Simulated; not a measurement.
**Sr_Al in SrAl2S4 (Cccm): charge-transition levels and formation energies**

Aim: at which Fermi levels does Sr_Al in SrAl2S4 (Cccm) change its charge? The model is a cell of 56 host atoms with 1 Al taken out and 1 Sr put in.

Calculated with an electronic-structure code; place-levels on PBEsol runs: charge-transition levels and formation energies with image-charge correction and potential alignment at the atomic sites.

### Step 1. Starting point

The cell holds 56 atoms: 9 Sr, 15 Al and 32 S. Its edges and angles: a = 14.695 Å, b = 11.978 Å, c = 11.937 Å, α = 75.8°, β = 52.2°, γ = 52.0°. It derives from SrAl2S4 (space group Cccm). Nearest the centre at fractional (0.619, 0.381, 0.620): Sr12 at 0.00 Å, S31 at 2.25 Å, S54 at 2.27 Å, S48 at 2.27 Å, S28 at 2.29 Å, Al14 at 2.95 Å, Al15 at 2.98 Å, S26 at 3.71 Å.

Known beforehand: the electronic dielectric constant, (5.15, 4.65, 4.64), and the static one, (9.32, 8.46, 7.92), from a response run on this crystal (DFPT, PBEsol) at that run's own cell.

The cell's shortest repeat is 11.8 Å.

### Step 2. The runs of each charge state

Levels follow from differences of total energies between charge states, each relaxed by itself.

Random displacements of about 0.05 Å break the site symmetry at the start, so that the relaxation can reach a distorted minimum if there is one. Forces are taken at one point at (¼, ¼, ¼). The cell holds 1 electron more than the neutral one, with a uniform background that keeps it neutral on the whole.

The sampling was tested on the host first: at the k-points planned (1x1x1 shifted 0.25 0.25 0.25) its energy lies 0.001 eV an atom from the dense-mesh value, under the bound of 0.02 eV set for this test; that bounds the host's error, not the defect's.

One of the inputs; charge, spin and start change from state to state.

Input file qm1.relax/input.yaml:

```yaml
crystal:
  lattice:
    - [0.0, 10.36681709, 10.41477452]
    - [5.91708563, 0.0, 10.41477452]
    - [5.91708563, 10.36681709, 0.0]
  atoms:
    - { symbol: Sr, position: [0.375, 0.875, 0.125] }
    - { symbol: Sr, position: [0.375, 0.875, 0.625] }
    - { symbol: Sr, position: [0.875, 0.375, 0.125] }
    - { symbol: Sr, position: [0.875, 0.375, 0.625] }
[... 1 atom line left out ...]
    - { symbol: Sr, position: [0.125, 0.625, 0.875] }
    - { symbol: Sr, position: [0.625, 0.125, 0.375] }
    - { symbol: Sr, position: [0.625, 0.125, 0.875] }
[... 3 atom lines left out ...]
    - { symbol: Sr, position: [0.61860939, 0.38139061, 0.61981368] }
[... 1 atom line left out ...]
    - { symbol: Al, position: [0.38139061, 0.61860939, 0.88018632] }
    - { symbol: Al, position: [0.88139061, 0.11860939, 0.38018632] }
[... 10 atom lines left out ...]
    - { symbol: S, position: [0.32363615, 0.67636385, 0.59106717] }
[... 1 atom line left out ...]
    - { symbol: S, position: [0.82363615, 0.17636385, 0.59106717] }
[... 1 atom line left out ...]
    - { symbol: S, position: [0.17636385, 0.82363615, 0.90893283] }
    - { symbol: S, position: [0.67636385, 0.32363615, 0.40893283] }
    - { symbol: S, position: [0.67636385, 0.32363615, 0.90893283] }
[... 10 atom lines left out ...]
    - { symbol: S, position: [0.91743096, 0.41743096, 0.33256904] }
[... 1 atom line left out ...]
    - { symbol: S, position: [0.08256904, 0.08256904, 0.16743096] }
[... 2 atom lines left out ...]
    - { symbol: S, position: [0.58256904, 0.58256904, 0.66743096] }
[... 3 atom lines left out ...]
    - { symbol: S, position: [0.58256904, 0.08256904, 0.66743096] }
[... 1 atom line left out ...]
    - { symbol: S, position: [0.41743096, 0.41743096, 0.83256904] }
    - { symbol: S, position: [0.91743096, 0.91743096, 0.33256904] }
    - { symbol: S, position: [0.91743096, 0.91743096, 0.83256904] }
  host:
    repeats: [1, 1, 1]
    atoms:
      - { symbol: Sr, position: [0.375, 0.875, 0.125] }
      - { symbol: Sr, position: [0.375, 0.875, 0.625] }
      # ... 54 more atoms of the perfect host
total_charge: -1
basis:
  ecutwfc: 420
  xc_grid: 2
hamiltonian:
  xc: pbesol
kpoints:
  mp_grid: { grid: [1, 1, 1], shift: [0.25, 0.25, 0.25] }
scf:
  occupations: { method: fixed }
  max_iter: 60
output:
  forces: true
  charged_corrections:
    epsilon: [5.15, 4.65, 4.64]
    static_epsilon: [9.32, 8.46, 7.92]
    defect_position: [0.618609, 0.381391, 0.619814]
relax:
  f_tol: 0.02
  max_steps: 80
  random_displacement: { amplitude: 0.05, seed: 6391 }
checkpoint:
  write: "../qm1.relax.run"
  compress: false
  write_wavefunctions: true
  write_every: 100000
```

Run with:

```sh
$ dft run input.yaml --threads 4 --pin off --max-ram 7536MiB --backend cpu --events-out ev --progress --plain --runs-dir out
```

The relaxed structure is kept and the sampling changed to a 2×2×2 shifted mesh.

The run of this state that the levels use, under PBEsol:

Input file qm1.point/input.yaml:

```yaml
crystal:
  checkpoint: "../qm1.relax.run"
  host: checkpoint
total_charge: -1
basis:
  ecutwfc: 420
  xc_grid: 2
hamiltonian:
  xc: pbesol
kpoints:
  mp_grid: { grid: [2, 2, 2], shift: [0.5, 0.5, 0.5] }
scf:
  occupations: { method: fermi_dirac, width: 0.01 }
  max_iter: 60
output:
  forces: true
  eigenvalues: true
  charged_corrections:
    epsilon: [5.15, 4.65, 4.64]
    static_epsilon: [9.32, 8.46, 7.92]
    defect_position: [0.618609, 0.381391, 0.619814]
  eigenstates: { localisation: true }
  populations: true
  band_densities: [{ bands: [v1, v1] }, { bands: [c1, c1] }]
  write_density: true
  write_potential: true
  volumetric_format: npy
checkpoint:
  read: "../qm1.relax.run"
  write: "../qm1.point.run"
  compress: false
  write_wavefunctions: false
  write_every: 100000
```

Relaxations under PBEsol at one point at (¼, ¼, ¼); times on 4 threads of Arm Neoverse V2, shared host:

```
charge  moment (μB)  occupations    outcome  steps  largest displacement against the far atoms (Å)     time
    −1            0        fixed  converged      9                                            0.64     78 s
     0            1        fixed  converged     10                                            0.78  3.7 min
```

Single points under PBEsol at a 2×2×2 shifted mesh; times on 4 threads of Arm Neoverse V2, shared host:

| charge | moment (μB) | occupations | outcome | time |
| --- | --- | --- | --- | --- |
| −1 | 0 | fermi-dirac | converged | 70 s |
| 0 | 1 | fermi-dirac | converged | 3 min |

Distances (Å) from Sr12 to the nearest atoms after relaxation with PBEsol:

```
charge  moment (μB)      1.      2.      3.      4.      5.       6.
    −1            0  S 2.62  S 2.73  S 2.74  S 2.91  S 3.06  Al 3.08
     0            1  S 2.66  S 2.69  S 2.81  S 2.91  S 3.04  Al 3.17
```

### Step 3. Levels against the band edges, PBEsol

A charged cell interacts with its images and the background, and its potential has another zero than the host's. place-levels removes the first by a point-charge model, screened by the static dielectric constant since the ions have relaxed around the charge, and the second by comparing potentials at atoms far from the defect.

The host is a run of the defect-free crystal in the same cutoffs, grids and k-points, so that basis and sampling errors cancel in part in the differences. Its band edges come from a run of the primitive cell that searches the zone for them. The host is run in a cell of 28 atoms on a matching mesh. Chemical potentials are energies per atom of Al (fcc) and Sr (fcc), run with the same functional and cutoff.

Input file levels.point.yaml:

```yaml
host:
  run: host.point.run
  levels_from: { run: edges.point.run }
states: [qm1.point.run, q0_M1.point.run]
geometry_from:
  qm1.point.run: qm1.relax.run
  q0_M1.point.run: q0_M1.relax.run
  host.point.run: host.relax.run
chemical_potentials:
  Al:
    energy: -524.553864
    dataset: <sha256 of the dataset>
  Sr:
    energy: -3492.215259
    dataset: "<sha256 of the dataset>"
epsilon: [5.15, 4.65, 4.64]
static_epsilon: [9.32, 8.46, 7.92]
vertical:
  - { from: qm1.point.run, to: qm1.point_neutral.run }
```

Run with:

```sh
$ dft place-levels levels.point.yaml -- --threads 4 --pin off --max-ram 7536MiB
```

Numbers of over 12 decimals in the logs are rounded to 6 here.

The program printed:

```text
[... repeated set-up lines and file paths are left out, and long positions are rounded to six places ...]
(0/-1) 0.716 eV above the valence edge, 3.085 eV under the conduction edge
formation energy of charge 0: +1.353 eV with the Fermi level at the valence edge
formation energy of charge -1: +2.068 eV with the Fermi level at the valence edge
vertical -1 to 0: no energy, since no alignment is typed
  the change from vertical[0].from (qm1.point.run) to vertical[0].to (qm1.point_neutral.run): by its potential at epsilon [5.15, 4.65, 4.64] it stands at 0.689 0.308 0.775, with an rms radius of about 4.4 Å (2.0 1.9 3.4 Å across the planes of the cell's [...]
  edges by pbesol of host.levels_from (edges.point.run), its mesh sampled to repeats of 31.24 Å (the valence edge +0.086 eV and the conduction edge -0.172 eV from those of the host's own run), gap 3.800 eV; the host is sampled to repeats of 23.87 Å
  the defect's cells are sampled to repeats of 23.87 Å, like sampling
  charge 0: +0.000 eV for its dipole among its images, +0.000 omitted
  charge -1: -67690.9228 eV with its correction of +0.068 eV, at epsilon [9.32, 8.46, 7.92], aligned at sites: +0.1551 eV, mean over 19 atomic sites at or beyond 5.92 Å from the host's site at [0.6187, 0.3811, 0.6199] by the defect at [0.6186, 0.3814, [...]
  of states[1] (q0_M1.point.run): its displacements don't fall off away from the defect: farther atoms stand 0.038 Å off the host's places. [...]
  of states[0] (qm1.point.run): it parts from the run at its places by a charge that spreads by about 3.4 Å along one vector (1.6 Å or more is wide), by its potential at epsilon [5.15, 4.65, 4.64], taken for that of held ions (one typed too small widens it), [...]
  of vertical[0].from (qm1.point.run): its displacements don't fall off away from the defect: farther atoms stand 0.035 Å off the host's places. [...]
  vertical[0].to (qm1.point_neutral.run): levels filled in part (TS 0.002 eV): its energy is of no whole electron's
  of vertical[0].to (qm1.point_neutral.run): its displacements don't fall off away from the defect: farther atoms stand 0.035 Å off the host's places. [...]
```

It took 0.19 s on 4 threads of Arm Neoverse V2, shared host.

Levels between the charges placed, in eV above the valence top:

```
        gap (eV)  (0/−1)
PBEsol      3.80    0.72
```

Corrections by state:

```csv
charge,moment (μB),image terms and alignment (eV),band filling (eV),ε used,"over the lowest of its charge, as the program ranks them, band filling apart (eV)"
0,1.0,0.000,-,-,0.000
−1,0.0,0.068,-,"principal values (7.92, 8.46, 9.32)",0.000
```

The charged structures listed were also run neutral, and place-levels reads from each pair, by the potential or the spins, how wide the charge is by which they differ; that can be the carrier of either run.

| charge | rms radius (Å) | spread where it is widest against the cell (Å) | wide from (Å) | reading |
| --- | --- | --- | --- | --- |
| −1 | 4.4 | 3.43 | 1.60 | wide |

The neutral runs of these pairs need not share the spin of the lowest neutral state, and very wide values only mean spread over the cell.

From the program's caveats on the states, each cut to its opening words:

- charge 0 (1 μB): its displacements don't fall off away from the defect: farther atoms stand 0.038 Å off the host's places
- charge −1: it parts from the run at its places by a charge that spreads by about 3.4 Å along one vector (1.6 Å or more is wide), by its potential at epsilon [5.15, 4.65, [...]
- charge −1: its displacements don't fall off away from the defect: farther atoms stand 0.035 Å off the host's places

Chemical potentials of the elements' reference phases, run alike. Formation energy by charge state (elemental references; gap 3.80 eV):

```
charge  at valence top (eV)  at conduction bottom (eV)  correction included (eV)
     0                 1.35                       1.35                      0.00
    −1                 2.07                      -1.73                      0.07
```

| Fermi level (eV) | lowest formation energy (eV) |
| --- | --- |
| 0.00 | 1.35 |
| 0.35 | 1.35 |
| 0.69 | 1.35 |
| 1.04 | 1.03 |
| 1.38 | 0.69 |
| 1.73 | 0.34 |
| 2.07 | -0.01 |
| 2.42 | -0.35 |
| 2.76 | -0.70 |
| 3.11 | -1.04 |
| 3.45 | -1.39 |
| 3.80 | -1.73 |

### Step 4. The same at the relaxations' own k-points

The relaxations' own energies give the levels at their sampling, for comparison.

Input file levels.relax_mesh.yaml:

```yaml
host:
  run: host.relax.run
  levels_from: { run: edges.relax.run }
states: [qm1.relax.run, q0_M1.relax.run]
chemical_potentials:
  Al:
    energy: -524.553864
    dataset: <sha256 of the dataset>
  Sr:
    energy: -3492.215259
    dataset: "<sha256 of the dataset>"
```

Run with:

```sh
$ dft place-levels levels.relax_mesh.yaml -- --threads 4 --pin off --max-ram 7536MiB
```

The program printed:

```text
(0/-1) 0.705 eV above the valence edge, 3.095 eV under the conduction edge
formation energy of charge 0: +1.357 eV with the Fermi level at the valence edge
formation energy of charge -1: +2.062 eV with the Fermi level at the valence edge
  edges by pbesol of host.levels_from (edges.relax.run), its mesh sampled to repeats of 31.24 Å (the valence edge +0.116 eV and the conduction edge -0.173 eV from those of the host's own run), gap 3.800 eV; the host is sampled to repeats of 11.94 Å
[... the lines on each state left out ...]
```

Run time: 0.09 s. Hardware: 4 threads.

Levels between neighbouring charges, in eV above the valence top:

```
                        gap (eV)  (0/−1)
one point at (¼, ¼, ¼)      3.80    0.71
  a 2×2×2 shifted mesh      3.80    0.72
```

Going from one point at (¼, ¼, ¼) to a 2×2×2 shifted mesh moves the levels that carry no band-filling term by up to 0.01 eV and formation energies against the elements by up to 0.01 eV.

### Step 5. What a wrong or other choice does

In this try the input is made faulty on purpose, to show what that does.

Another version of the file is tried.

levels.try0.yaml is levels.point.yaml with these lines changed:

```diff
-  Al:
-    energy: -524.553864
-    dataset: <sha256 of the dataset>
-  Sr:
-    energy: -3492.215259
-    dataset: "<sha256 of the dataset>"
+  Al: -524.553864
+  Sr: -3492.215259
```

Run with:

```sh
$ dft place-levels levels.try0.yaml -- --threads 4 --pin off --max-ram 7536MiB
```

The program printed:

```text
Error: YAML parse error: error: line 10 column 3: chemical_potentials.Al: expected a mapping of `energy` and `dataset` (the content sha256 that the runs behind the energy print of the element's pseudopotential file), got a number
  --> <input>:10:3
   |
 8 |   host.point.run: host.relax.run
 9 | chemical_potentials:
10 |   Al: -524.553864
   |   ^ chemical_potentials.Al: expected a mapping of `energy` and `dataset` (the content sha256 that the runs behind the energy print of the element's pseudopotential file), got a number
11 |   Sr: -3492.215259
12 | epsilon: [5.15, 4.65, 4.64]
   |
```

The change: chemical potentials as bare numbers.

No levels were formed: the file was rejected.

### Step 6. What came out

```json
{
  "gap of the host": "3.80 eV (PBEsol)",
  "level (0/minus 1)": "0.72 eV above the valence top",
  "lowest of the charges placed, just above the valence top (0.02 eV)": "0",
  "lowest of the charges placed, just below the conduction bottom (0.02 eV)": "−1",
  "lowest formation energy at mid-gap of the charges run, elemental references": "0.17 eV"
}
```

What this shows: Of the charges placed (−1 and 0), the lowest changes at 0.72 eV (0/−1) above the valence top, in a gap of 3.80 eV. Charges above 0 and below −1 were not placed, so these runs say nothing of levels that involve them. States placed: 0 at 1 μB; −1 at 0 μB. Other spin states or structures, where not listed, weren't placed. Going from one point at (¼, ¼, ¼) to a 2×2×2 shifted mesh moves the levels that carry no band-filling term by up to 0.01 eV and formation energies against the elements by up to 0.01 eV. Keep in mind: PBEsol makes the gap too small and tends to spread out bound carriers.

[Logs are printed without paths, hosts, clocks, repeated set-up lines and the standing remarks that a program may print on its own settings, such as how far it seeks lower states.]

[Hosts, paths, dates, database ids (printed as entryN), source tags and the programs' standing remarks are cut or masked in the printed files.]

[Where a table of states has a column of steps, it counts the stored structures, which are thinned; the runs took as many ionic steps or more.]

[A defect's name tells the site on which it was built; relaxed atoms can leave that site.]

[For some hosts the program warned that the k-mesh of the response run may be too coarse for force constants and the static dielectric constant; such warnings are not shown here.]
